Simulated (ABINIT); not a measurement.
**A GW chain in ABINIT: SnS2 (P6_3mc)**

Aim: the G0W0 gap of SnS2 (P6_3mc) on PBEsol, step by step.

Main program and level: ABINIT 10.8.3; PBEsol and many-body steps on it, plane waves.

**1. Starting point**

Symmetry: P6_3mc, No. 186, hexagonal system. Conventional cell: a = 3.676 Å, b = 3.676 Å, c = 12.339 Å, α = 90.00°, β = 90.00°, γ = 120.00°. Nearest to Sn lie 6 S at 2.58 Å. S has 3 Sn at 2.58 Å nearest. S has 3 Sn at 2.58 Å nearest. Farther neighbours and most contacts between anions are not listed.

As a file:

```cif
data_structure
_symmetry_space_group_name_H-M 'P6_3mc'
_symmetry_Int_Tables_number 186
_cell_length_a 3.6758
_cell_length_b 3.6758
_cell_length_c 12.3389
_cell_angle_alpha 90.000
_cell_angle_beta 90.000
_cell_angle_gamma 120.000
_cell_volume 144.39
loop_
_atom_site_label
_atom_site_type_symbol
_atom_site_symmetry_multiplicity
_atom_site_Wyckoff_symbol
_atom_site_fract_x
_atom_site_fract_y
_atom_site_fract_z
_atom_site_occupancy
Sn1 Sn 2 b 0.33333 0.66667 0.62500 1
S1 S 2 b 0.66667 0.33333 0.74340 1
S2 S 2 a 0.00000 0.00000 0.00659 1
```

The cell and positions are those that the Materials Project relaxed with its own functionals (PBE, PBE+U or r2SCAN), kept fixed. This is not the form that SnS2 usually takes at ambient conditions.

**2. Ground state**

This step: ABINIT 10.8.3; DFT, PBEsol, plane waves, norm-conserving pseudopotentials.

The ground-state density comes first.

File run.abi:

```
acell 3*1.0 Angstrom
rprim 
  3.675846880480 -0.000000000020 0.000000000000
  -1.837923440222 3.183376778928 0.000000000000
  0.000000000000 0.000000000000 12.338948620000
ntypat 2
znucl 50 16
natom 6
typat 1 1 2 2 2 2
xred 
  0.333333333333 0.666666666667 0.625000000000
  0.666666666667 0.333333333333 0.125000000000
  0.666666666667 0.333333333333 0.743404120000
  0.333333333333 0.666666666667 0.243404120000
  0.000000000000 0.000000000000 0.006587810000
  0.000000000000 0.000000000000 0.506587810000
pp_dirpath "pseudos"
pseudos "Sn.upf, S.upf"
ecut 38
ngkpt 6 6 2
nshiftk 1
shiftk 0 0 0
kptopt 1
chksymbreak 0
nband 41
occopt 1
tolvrs 1e-10
nstep 60
prtwf 0
optforces 0
optstress 0
indata_prefix "in"
outdata_prefix "out"
tmpdata_prefix "tmp"
```

On the command line:

```
> OMP_NUM_THREADS=1 mpirun -n 8 abinit run.abi > log
```

Numbers of over 12 decimals in the logs are rounded to 6 here.

The program printed:

```text
.Version 10.8.3 of ABINIT. v10.8.2 released Aug 2026.

 Symmetries : space group P6_3 m c (#186); Bravais hP (primitive hexag.)
================================================================================
 Values of the parameters that define the memory need of the present run
     intxc =       0    ionmov =       0      iscf =       7    lmnmax =       6
     lnmax =       6     mgfft =     135  mpssoang =       3    mqgrid =    6471
     natom =       6  nloc_mem =       1    nspden =       1   nspinor =       1
    nsppol =       1      nsym =      12    n1xccc =    2501    ntypat =       2
    occopt =       1   xclevel =       2
-    mband =          41        mffmem =           1         mkmem =           2
       mpw =       10932          nfft =      216000          nkpt =          14
================================================================================
  Rough estimation (10% accuracy) of disk space for files :
================================================================================

--------------------------------------------------------------------------------
------------- Echo of variables that govern the present computation ------------
--------------------------------------------------------------------------------
 -outvars: echo values of preprocessed input variables --------
            acell      1.8897261259E+00  1.8897261259E+00  1.8897261259E+00 Bohr

      chksymbreak           0
             ecut      3.80000000E+01 Hartree
-          fftalg         312

              ixc     -116133
              kpt      0.00000000E+00  0.00000000E+00  0.00000000E+00
                       1.66666667E-01  0.00000000E+00  0.00000000E+00
                       3.33333333E-01  0.00000000E+00  0.00000000E+00
                       5.00000000E-01  0.00000000E+00  0.00000000E+00
                       1.66666667E-01  1.66666667E-01  0.00000000E+00
                       3.33333333E-01  1.66666667E-01  0.00000000E+00
                       3.33333333E-01  3.33333333E-01  0.00000000E+00
                       0.00000000E+00  0.00000000E+00  5.00000000E-01
                       1.66666667E-01  0.00000000E+00  5.00000000E-01
                       3.33333333E-01  0.00000000E+00  5.00000000E-01
                       5.00000000E-01  0.00000000E+00  5.00000000E-01
[...]
kptrlatt        6    0    0      0    6    0      0    0    2
          kptrlen      4.16780633E+01
P           mkmem           2
            natom           6
            nband          41
            ngfft          40      40     135
             nkpt          14
            nstep          60
             nsym          12
           ntypat           2
              occ      2.000000  2.000000  2.000000  2.000000  2.000000  2.000000
                       2.000000  2.000000  2.000000  2.000000  2.000000  2.000000
                       2.000000  2.000000  2.000000  2.000000  2.000000  2.000000
                       2.000000  2.000000  2.000000  2.000000  2.000000  2.000000
                       2.000000  2.000000  2.000000  2.000000  2.000000  2.000000
                       2.000000  2.000000  2.000000  2.000000  0.000000  0.000000
                       0.000000  0.000000  0.000000  0.000000  0.000000
        optforces           0
        optstress           0
            prtwf           0
            rprim      3.6758468805E+00 -2.0000000000E-11  0.0000000000E+00
[...]
spgroup         186

           tolvrs      1.00000000E-10

             xred      3.3333333333E-01  6.6666666667E-01  6.2500000000E-01
[...]
znucl       50.00000   16.00000

================================================================================

 chkinp: Checking input parameters for consistency.

================================================================================
== DATASET  1 ==================================================================
-   mpi_nproc: 8, omp_nthreads: 1 (-1 if OMP is not activated)

--- !DatasetInfo
iteration_state: {dtset: 1, }
dimensions: {natom: 6, nkpt: 14, mband: 41, nsppol: 1, nspinor: 1, nspden: 1, mpw: 10932, }
cutoff_energies: {ecut:  38.0, pawecutdg:  -1.0, }
electrons: {nelect:   6.80000000E+01, charge:   0.00000000E+00, occopt:   1.00000000E+00, tsmear:   1.00000000E-02, }

 Real(R)+Recip(G) space primitive vectors, cartesian coordinates (Bohr,Bohr^-1):
 R(1)=  6.9463439  0.0000000  0.0000000  G(1)=  0.1439606  0.0831157  0.0000000
 R(2)= -3.4731719  6.0157103  0.0000000  G(2)=  0.0000000  0.1662314  0.0000000
 R(3)=  0.0000000  0.0000000 23.3172336  G(3)=  0.0000000  0.0000000  0.0428867
 Unit cell volume ucvol=  9.7436172E+02 bohr^3
 Angles (23,13,12)=  9.00000000E+01  9.00000000E+01  1.20000000E+02 degrees

 getcut: wavevector=  0.0000  0.0000  0.0000  ngfft=  40  40 135
         ecut(hartree)=     38.000   => boxcut(ratio)=   2.07096

--- Pseudopotential description ------------------------------------------------
- Sn Generated using ONCVPSP code by D. R. Hamann
- 50.00000  22.00000  180301                  znucl, zion, pspdat
12 -116133 2 -1 1628                          pspcod,pspxc,lmax,lloc,mmax
     nproj     2     2     2
  pspatm : epsatm=   27.40034533
         --- l  ekb(1:nproj) -->
[...]
pspatm: atomic psp has been read  and splines computed

- S Generated using ONCVPSP code by D. R. Hamann
- 16.00000   6.00000  180301                  znucl, zion, pspdat
12 -116133 2 -1 1146                          pspcod,pspxc,lmax,lloc,mmax
     nproj     2     2     2
  pspatm : epsatm=    8.71840686
         --- l  ekb(1:nproj) -->
[...]
pspatm: atomic psp has been read  and splines computed

   6.09785363E+03                                ecore*ucvol(ha*bohr**3)
--------------------------------------------------------------------------------

_setup2: Arith. and geom. avg. npw (full set) are   10902.625   10902.599

================================================================================

--- !BeginCycle
iteration_state: {dtset: 1, }
solver: {iscf: 7, nstep: 60, nline: 4, wfoptalg: 0, }
tolerances: {tolvrs: 1.00E-10, }

     iter   Etot(hartree)      deltaE(h)  residm     vres2
 ETOT  1  -485.13998075525    -4.851E+02 3.395E-01 7.502E+02
 ETOT  2  -486.98357513035    -1.844E+00 8.826E-03 1.996E+02
 ETOT  3  -486.99884970382    -1.527E-02 2.383E-03 4.516E+00
 ETOT  4  -486.99906916589    -2.195E-04 1.248E-03 6.072E-01
 ETOT  5  -486.99910220981    -3.304E-05 3.779E-04 6.941E-02
 ETOT  6  -486.99910842782    -6.218E-06 2.312E-04 1.393E-02
 ETOT  7  -486.99910890100    -4.732E-07 9.402E-05 9.344E-04
 ETOT  8  -486.99910892618    -2.518E-08 1.307E-04 6.990E-05
 ETOT  9  -486.99910892911    -2.926E-09 5.097E-05 3.948E-06
 ETOT 10  -486.99910892956    -4.542E-10 8.072E-05 1.671E-07
 ETOT 11  -486.99910892956     2.160E-12 3.914E-05 2.859E-08
 ETOT 12  -486.99910892961    -4.991E-11 8.026E-05 6.997E-10
 ETOT 13  -486.99910892956     5.554E-11 3.468E-05 2.378E-11

 At SCF step   13       vres2   =  2.38E-11 < tolvrs=  1.00E-10 =>converged.

--- !ResultsGS
iteration_state: {dtset: 1, }
comment   : Summary of ground state results
lattice_vectors:
- [  6.9463439,  -0.0000000,   0.0000000, ]
- [ -3.4731719,   6.0157103,   0.0000000, ]
- [  0.0000000,   0.0000000,  23.3172336, ]
lattice_lengths: [   6.94634,    6.94634,   23.31723, ]
lattice_angles: [ 90.000,  90.000, 120.000, ] # degrees, (23, 13, 12)
lattice_volume:   9.7436172E+02
convergence: {deltae:  5.554E-11, res2:  2.378E-11, residm:  3.468E-05, diffor:  0.000E+00, }
etotal    :  -4.86999109E+02
entropy   :   0.00000000E+00
fermie    :   1.42471342E-01
cartesian_stress_tensor: null
pressure_GPa: null
xred      :
- [  3.3333E-01,   6.6667E-01,   6.2500E-01, Sn]
- [  6.6667E-01,   3.3333E-01,   1.2500E-01, Sn]
- [  6.6667E-01,   3.3333E-01,   7.4340E-01,  S]
- [  3.3333E-01,   6.6667E-01,   2.4340E-01,  S]
- [  1.8504E-17,   1.1102E-16,   6.5878E-03,  S]
- [  1.8504E-17,   1.1102E-16,   5.0659E-01,  S]
cartesian_forces: null
force_length_stats: {min: null, max: null, mean: null, }

 Integrated electronic density in atomic spheres:
 ------------------------------------------------
 Atom  Sphere_radius  Integrated_density
[...]
================================================================================

 ----iterations are completed or convergence reached----

 Mean square residual over all n,k,spin=   16.969E-08; max=  34.680E-06
 reduced coordinates (array xred) for    6 atoms
[...]
0.666666666667      0.333333333333      0.125000000000
       0.666666666667      0.333333333333      0.743404120000
       0.333333333333      0.666666666667      0.243404120000
       0.000000000000      0.000000000000      0.006587810000
       0.000000000000      0.000000000000      0.506587810000
 rms dE/dt=  0.0000E+00; max dE/dt=  0.0000E+00; dE/dt below (all hartree)
    1       0.000000000000      0.000000000000      0.000000000000
    2       0.000000000000      0.000000000000      0.000000000000
    3       0.000000000000      0.000000000000      0.000000000000
    4       0.000000000000      0.000000000000      0.000000000000
    5       0.000000000000      0.000000000000      0.000000000000
    6       0.000000000000      0.000000000000      0.000000000000

 cartesian coordinates (angstrom) at end:
    1      1.2e-11     2.122251     7.711843
    2      1.837923     1.061126     1.542369
    3      1.837923     1.061126     9.172825
    4      1.2e-11     2.122251     3.003351
    5     -0.000000     0.000000     0.081287
    6     -0.000000     0.000000     6.250761
 length scales=  1.889726125908  1.889726125908  1.889726125908 bohr
              =  1.000000000000  1.000000000000  1.000000000000 angstroms
 prteigrs : about to open file out_EIG
 Fermi (or HOMO) energy (hartree) =   0.14247   Average Vxc (hartree)=  -0.35461
 Eigenvalues (hartree) for nkpt=  14  k points:
 kpt#   1, nband= 41, wtk=  0.01389, kpt=  0.0000  0.0000  0.0000 (reduced coord)
  -4.58469   -4.58468   -2.96102   -2.96102   -2.96102   -2.96102   -2.96100   -2.96099
  -0.62017   -0.62017   -0.62016   -0.62016   -0.61874   -0.61868   -0.61771   -0.61771
  -0.61768   -0.61768   -0.35569   -0.35218   -0.29112   -0.28326   -0.05120   -0.02494
   0.08691    0.12048    0.12048    0.12277    0.12277    0.13449    0.13449    0.13720
   0.13720    0.14085    0.21281    0.24876    0.27441    0.27743    0.33553    0.33654
   0.33831
 prteigrs : prtvol=0 or 1, do not print more k-points.

--- !EnergyTerms
iteration_state     : {dtset: 1, }
comment             : Components of total free energy in Hartree
kinetic             :  1.69557341405106E+02
hartree             :  2.11718908002495E+02
xc                  : -6.62548983228868E+01
Ewald energy        : -2.09776794022046E+02
psp_core            :  6.25830581646018E+00
local_psp           : -5.91935212076141E+02
non_local_psp       : -6.56675973254294E+00
total_energy        : -4.86999108929556E+02
total_energy_eV     : -1.32519208545307E+04
band_energy         : -6.73226195783484E+01

== END DATASET(S) ==============================================================
================================================================================

 -outvars: echo values of variables after computation  --------
           etotal     -4.8699910893E+02
            nband          41
             nkpt          14
          spgroup         186
 [... the other variables as echoed above ...]

 Calculation completed.
```

Run time: 90 s. Hardware: 8 MPI ranks of Arm Neoverse N1, shared host; peak memory 1.1 GiB.

Numbers from this step:

- total energy: -13251.9209 eV
- gap: 1.332 eV
- k of the valence top: 0.1667, 0.1667, 0
- k of the conduction bottom: 0.5, 0, 0
- least direct gap: 1.545 eV

The gap is indirect, with the least direct gap 0.21 eV higher.

[end of part 1 of 3]

[Paths, hosts, dates, memory and timing lines, banners, echoed tables and standing remarks are left out of the program output.]

[Logs are printed without paths, hosts, clocks, repeated set-up lines and the standing remarks that a program may print on its own settings, such as how far it seeks lower states.]

[Runs of the session that timed out or met a known fault of the program may be left out.]

[Hosts, paths, dates, database ids (printed as entryN), source tags and the programs' standing remarks are cut or masked in the printed files.]

[G0W0 gaps are taken among the corrected bands and points alone; a level outside them can change the order at an edge.]

[Where the unnamed code stands beside ABINIT at settings called matched, ABINIT's density can come from a denser mesh and the files from another edition; pairs whose starting gaps differed by over 0.03 eV were left out, so agreement reads better than it is.]
